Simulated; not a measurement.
# The self-interstitial K_i (8-fold void) in KF (Fm-3m) at charge −1, part 2 of 2

One charge state (−1) of a self-interstitial in KF (Fm-3m), run in a cell of 54 host atoms with 1 K put in.

Plane-wave PAW DFT, PBEsol; relaxation and single points of a defect supercell at fixed charge in a uniform background.

So far: The structure; Relaxation, PBEsol.

## (3) Single point

Level of this step: plane-wave PAW DFT, PBEsol; single point of a charged defect supercell on the structure relaxed with PBEsol; PAW set soft_1.

The relaxed structure is kept and the sampling changed to a 2×2×2 shifted mesh. This run also reports how far each state near the gap is spread.

The sampling is now a 2×2×2 shifted mesh.

File qm1.point/input.yaml:

```yaml
crystal:
  checkpoint: "../qm1.relax.run"
  host: checkpoint
total_charge: -1
basis:
  ecutwfc: 420
  xc_grid: 2
hamiltonian:
  xc: pbesol
  pseudopotentials: { kind: paw, paw: { folder: soft_1 }, xc_functional: pbe }
kpoints:
  mp_grid: { grid: [2, 2, 2], shift: [0.5, 0.5, 0.5] }
scf:
  occupations: { method: fermi_dirac, width: 0.01 }
  max_iter: 60
output:
  forces: true
  eigenvalues: true
  charged_corrections:
    epsilon: 2.02
    static_epsilon: 6.21
    defect_position: [0.75, 0.75, 0.083333]
  eigenstates: { localisation: true }
  populations: true
  band_densities: [{ bands: [v1, v1] }, { bands: [c1, c1] }]
  write_density: true
  write_potential: true
  volumetric_format: npy
checkpoint:
  read: "../qm1.relax.run"
  write: "../qm1.point.run"
  compress: false
  write_wavefunctions: false
  write_every: 100000
```

On the command line:

```
$ dft run input.yaml --threads 4 --pin off --max-ram 7536MiB --backend cpu --events-out ev --progress --plain --runs-dir out
```

Numbers of over 12 decimals in the logs are rounded to 6 here.

The program printed:

```text
[...]
crystal.checkpoint: the structure is that of <dir>, a `relax` run, at its step 5: its result, under pbesol at a charge of -1 e; 55 atoms read, 0 with a starting moment; crystal.structure_sha256 for this input is
[...]
Crystal: 55 atoms, lattice volume = 1009.949 Å³
Basis set: ecut = 420 eV, 19795 PW (Γ), exchange–correlation on 160×160×160 points (8 copies of the dense FFT grid, shifted against one another)
Bands: 276, of which v1, the nominal top of the filled ones, is band 221 counted from 1 (220 counted from 0)
Symmetry: 1 space group operations
[...]
k-points: 4 of 8 (time reversal used)
[...]
SCF iter   7: F=-64119.968904 eV  HF=-64119.968904 eV  |F-HF|=4.24e-8  |Δ(HF+E_count)|=   1.33e-7  Δρ=3.72e-6  dr2=9.19e-8  ethr=2.26e-11  ⟨swp⟩=21.0  Hψ=8815  notcnv=0
SCF 1 converged in 7 iterations: F = -64119.968904 eV  dr2 = 9.19e-8
[...]
SCF converged after 7 iterations
Free energy (F): -64119.968904 eV
[...]
Internal energy: -64119.968904 eV  (E = F + TS)
E sigma→0 (E₀):  -64119.968904 eV
Fermi energy:    8.598831 eV
[...]
--- Forces (eV/Å), atoms counted from 1 ---
  atom   1  K     -0.00795425    -0.00726848    -0.02135113
  atom   2  F      0.00899573     0.00722496    -0.01071830
  [... 6 atoms left out ...]
  atom   9  K      0.01243783    -0.01876871     0.00657717
  [... 3 atoms left out ...]
  atom  13  K      0.01057773    -0.00648811    -0.00070412
  [... 18 atoms left out ...]
  atom  32  F      0.05134350    -0.03233464    -0.03234185
  [... 4 atoms left out ...]
  atom  37  K     -0.00752014     0.01318308    -0.00246349
  [... 6 atoms left out ...]
  atom  44  F     -0.03451132     0.05203140    -0.03364687
  [... 4 atoms left out ...]
  atom  49  K     -0.01487408    -0.01274052    -0.00863499
  atom  50  F      0.03759506     0.03411395     0.03518162
  atom  51  K     -0.00519602     0.00248958     0.00716764
  [... 2 atoms left out ...]
  atom  54  F     -0.03652213    -0.03201691     0.04716733
  atom  55  K     -0.00461006    -0.00223650     0.00356823
  max |Σ_I F_I| component: 7.30e-7 eV/Å
--- Charged-cell corrections in eV (Makov–Payne, q = -1.000 e, ε = 2.020 of the electrons, 6.210 with the ions) ---
[...]
E_corr1          = +1.026070  (monopole, q²α_M/2εL)
  F Makov-Payne    = n/a  (the rows are of the electrons' constant alone; dft place-levels tells what screens the charge)
[...]
--- Band table (eV) ---
[...]
[... further k-points left out ...]
--- Löwdin populations: 55 sites ---
  site symbol       q [e]
     0      K      8.2016
     1      F      7.7777
  [... 6 atoms left out ...]
     8      K      8.1973
  [... 3 atoms left out ...]
    12      K      8.2207
  [... 18 atoms left out ...]
    31      F      7.7768
  [... 4 atoms left out ...]
    36      K      8.2206
  [... 6 atoms left out ...]
    43      F      7.7768
  [... 4 atoms left out ...]
    48      K      8.2239
    49      F      7.7770
    50      K      8.2200
  [... 2 atoms left out ...]
    53      F      7.7768
    54      K      8.2265
  spilling = 0.005453 (of n_electrons = 442.000000)
--- Band densities, each state counted as filled ---
  window                                       electrons  max residual (eV)  cut levels
  bands: [v1, v1]                               2.000000             2.7e-9           0
  bands: [c1, c1]                               2.000000             4.0e-4           0
```

The job ended after 90 s (4 threads of Arm Neoverse V1, shared host; peak memory 4.8 GiB; 5.6 min of CPU time).

Under PBEsol at a 2×2×2 shifted mesh the largest force component on this structure is 0.05 eV/Å.

From eigenstates.tsv, first k-point; energies on the run's zero. The participation number counts the atoms that a state is spread over, of 55; bands count from 0.

```tsv
spin	band	energy (eV)	occupation	participation	largest share on	share
both	215	1.631	2.00	9.6	F6	0.20
both	216	1.633	2.00	9.0	F10	0.27
both	217	1.652	2.00	8.6	F30	0.21
both	218	1.676	2.00	8.8	F30	0.19
both	219	1.676	2.00	8.7	F52	0.19
both	220	7.901	2.00	52.5	F32	0.03
both	221	9.223	0.00	50.0	F50	0.03
both	222	9.713	0.00	24.3	K55	0.10
both	223	9.718	0.00	24.9	K55	0.10
both	224	9.790	0.00	29.4	K37	0.08
both	225	9.794	0.00	29.8	K13	0.07
```

Under PBEsol at the first k-point of a 2×2×2 shifted mesh, the highest filled state is spread over 53 of 55 atoms, and the lowest empty one, 1.32 eV above it, is spread over 50 of 55 atoms.

Valence electrons by atom (Löwdin), nearest atoms first, with the excess over far atoms of the same element, which can also hold differences between inequivalent host sites (the log counts sites from 0):

```tsv
atom	distance from the centre (Å)	electrons	excess
K55	0.01	8.227	0.038
F44	2.37	7.777	-0.002
F54	2.37	7.777	-0.002
F32	2.38	7.777	-0.001
F50	2.39	7.777	-0.001
K49	2.79	8.224	0.036
K51	2.80	8.220	0.032
K13	2.81	8.221	0.032
```

Smooth density of the highest filled band in the ac plane at fractional y = 0.750, through the centre, with atoms of K within 0.45 Å of it.

Ten steps, logarithmic in the rise over the least value, from '_' (0.19 × 1e-3 Å⁻³) to '@' (9.14 × 1e-3 Å⁻³), each cell a mean:
```
====****####**++::----::++**####****====++##%%##**====**##%%##++
==----======++++==....__--++++++======----++##%%##**++++######**
##**++==--__..--++++======++++--....--==++**##%%##**==::==**####
%%%%##**++--__..==++**********==::__::++**##%%%%%%##++--::++##%%
%%%%%%####**==--==++**######****++==--++**##%%%%%%%%##**==++**##
##%%%%%%%%##**++++++**##########**++++++**##%%%%%%%%####**++**##
####%%%%####**++----++**########**++==--++**##%%%%%%####**====++
==**########**==..::::==****##****++::..::==**########**++....::
..--++******++==..----..==++******++--..==--::++********++::..==
__::======--====--......--==++======++--::....--============::..
++++++==--____::==++++++++++++--..::==++++++++++++--..__::==++++
********==::____--++**######**++::__::++**######**++--..__--++**
########**++--::--++**########**++----++**##%%%%####**==----++**
##########**++====++**##%%%%%%####++--==**##%%%%%%%%##**++==++**
**########****==--==++####%%%%%%##**==--==**%%%%%%%%####++----++
==****####****==__..::++**##%%%%%%##**----++##%%%%%%####++....::
::--++********==..----::++**######%%##**++**##%%%%######**--::==
__::==++==========....__--++******############%%####**++**++--..
++++++++--....--==++++++++**++==--==**############**==--==++**++
######**++::____--++**########**==::--++++======++++++----++**##
%%%%%%##**++--::--++####%%%%%%####**++++==--##%%##====++++**####
%%%%%%%%####**====++**##%%%%%%%%%%######**==##@@@@%%==**######%%
%%%%%%%%%%##**++--==**##%%%%%%%%%%%%%%%%%%##++%%@@@@**++##%%%%%%
**####%%%%##**++..::--++####%%%%####**####%%##++****==++##%%##**
```
Columns run along a (11.3 Å), rows up along c (11.3 Å). Atoms in or near the plane, at fractional coordinates: K at (0.75, 0.08).

Smooth density of the lowest empty band in the ac plane at fractional y = 0.750, through the centre, with atoms of K within 0.45 Å of it.

Ten steps, logarithmic in the rise over the least value, from '_' (0.19 × 1e-3 Å⁻³) to '@' (8.31 × 1e-3 Å⁻³), each cell a mean:
```
====++********++..::--::--++++**++++==--==++****++--==**######**
++==--======++++==..____::======----------++******++==++**######
##**++==--..::--============--::..__::--++****####**==--==**##%%
%%%%%%##++--::::==++******++++--::....==++**######**++==--++##%%
%%%%%%%%##**++====****####****++==----==++**########**++==++**##
%%%%@@%%%%%%##++++++**########**++======++**##########**++++**##
##%%%%%%%%%%##**====++**########**++--::--++**########**++====++
==**##%%%%%%##++::----==**######**++::__::--==**********++::..::
::--****####**++::--==::==********++--__::--::==++++++++++::..==
..::==++++++++++==::::::==++++====++==--....::--==------==--::::
++++++++==::::--++**********++--::::==++++++++++==--..__..--==++
**####**++--::::==**####%%####++--..::++**********==--::..::==**
**######**++==--==**##%%%%%%%%##++--::==**########**++--::::==**
**##########**++++**##%%%%@@%%%%##**====++####%%####**++==--==++
++**########**++====**##%%%%%%%%%%##==--==**##%%%%####**==----==
--++****##****++..::--++##%%%%%%%%%%**====++####%%####**++..__::
::--==++++++++==::::--::==**####%%%%####****##########**++::__::
__::--==------==--..____--++++++**################**++++++==::__
========::....::--====++++++++======**##########**++==--==++++++
******++==::..__--++****####**++==--==++++++========--::--==****
########**==--::--++**##########**++++++==--##%%%%++::==++++**##
%%%%%%####**++==--==****############****++--%%@@@@@@++==**######
##%%%%%%####**==----==****############****==++%%@@@@**==########
**##########**==..::--==++**######**********++==****==++########
```
Columns run along a (11.3 Å), rows up along c (11.3 Å). Atoms in or near the plane, at fractional coordinates: K at (0.75, 0.08).

Valence density in the ac plane at fractional y = 0.750, through the centre, with atoms of K within 0.45 Å of it. It is the smooth field of the valence electrons, not physical close to the nuclei.

Ten steps, logarithmic in the rise over the least value, from '_' (0.0 e/Å³) to '@' (4.1 e/Å³), each cell a mean:
```
++++--::....::--++####**==::....::--==++++--::::--====--::::--==
++++==------------++****==----------==++++==--..::------::..::--
--====--==++++==--::------::--==++++==--==----..::--==++==--::::
....::::--==++++==::........::==++**++--::::......::==++++==::..
________..::======::..______..::--====--::..______..::======--..
__________..::----::..__________..::--::::..__________::::--::..
::__________::--====--..________..::--====::..________..::--==--
==::..______::==******==::______..::==****++--..______..--++****
**==::..::::::--++####**==::::::::::==**####++--::::::..::++**##
**++--::--==----==++****==----====----==****++==----==------++**
==------==++++==------==--::--==++++==::----==--::==++**++--::--
........--++**++==::........::--++++==--::........::==****==--..
________..--======::..________::--====--::..______..::======--..
__________..::----::..__________::--==--::..__________..::--::..
::__________::--====--..________..--==++==--..________..--====--
++--..______::==****++==::______..::==++++==::..______..--++****
**++::......::--++####**--::::::....::--====--......::::::==**##
**++--::--==------++**++==----====--::::::::::..::--====----==**
----::--==++++==--::------::--++++++--::::::::::::--++++++--::--
........--++**++==::........::==++++==----++****==--==++++==--..
________..--======::..______..::--====--==**%%@@%%**==--====--..
__________..::----::..__________..::::::--**%%@@@@@@##--::::::..
..__________::--====--..________....::::::==##@@@@@@%%++::..::::
----..______::==******==::______..::--==--::--**##%%##++::::----
```
Columns run along a (11.3 Å), rows up along c (11.3 Å). Atoms in or near the plane, at fractional coordinates: K at (0.75, 0.08).

From the caveats of place-levels on the PBEsol run of this state at a 2×2×2 shifted mesh, each cut to its opening words:

- charge −1: it parts from the run at its places by a charge that spreads by about 3.2 Å along one vector (1.6 Å or more is wide), by its potential at epsilon 2.02, taken [...]
- charge −1: a band-filling correction moves a carrier to the host's band edge, which changes its energy by -0.560 eV
- charge −1: its alignment with the host at atomic sites is doubtful: the mean over the far sites moves by -0.1606 eV from their farther parts to their nearer, more than [...]
- charge −1: its displacements don't fall off away from the defect: farther atoms stand 0.033 Å off the host's places

## (4) Outcome

```json
{
 "charge": "−1",
 "total moment": "none, the run has no spin polarisation",
 "energy gained in the first finished relaxation of this state as set up": "3.74 eV, from the start as set up",
 "largest displacement from the places given at the start": "0.51 Å",
 "neighbours of K55": "F 2.37, F 2.38, F 2.38, F 2.38, K 2.80, K 2.80, K 2.80, K 2.80 Å",
 "highest filled state at the first k-point": "spread over 53 of 55 atoms",
 "lowest empty state at the first k-point": "1.32 eV above it, spread over 50 of 55 atoms"
}
```

In words: At charge −1 the cell relaxes by 3.74 eV from its start (a figure that depends in part on that start) in its first finished relaxation; after the last one (PBEsol) atoms stand up to 0.51 Å from the places given at the start; at the first k-point the highest filled state is spread over 53 of 55 atoms and the lowest empty one lies 1.32 eV above it. place-levels (PBEsol) holds charge −1 at 0 μB, and puts (0/−1) at 6.24 eV (with band filling) above the valence top, with a gap of 6.15 eV. The energy fell by 3.740 eV from the randomly displaced start; against the sites as typed, K37 ends farthest off, by 0.51 Å, once the mean shift is taken out. Against a neutral run at the same places, place-levels reads the difference in charge as wide (3.16 Å where it is widest against the cell, wide from 1.59 Å); the carrier so read can be that of either run. Under PBEsol at a 2×2×2 shifted mesh, the place-levels run that reads this state adds a band-filling term of -0.56 eV, which it does where it finds carriers beyond a band edge of the host. What this leaves open: PBEsol makes the gap too small and tends to spread out bound carriers.

[Logs are printed without paths, hosts, clocks, repeated set-up lines and the standing remarks that a program may print on its own settings, such as how far it seeks lower states.]

[Hosts, paths, dates, database ids (printed as entryN), source tags and the programs' standing remarks are cut or masked in the printed files.]

[A defect's name tells the site on which it was built; relaxed atoms can leave that site.]

[For some hosts the program warned that the k-mesh of the response run may be too coarse for force constants and the static dielectric constant; such warnings are not shown here.]
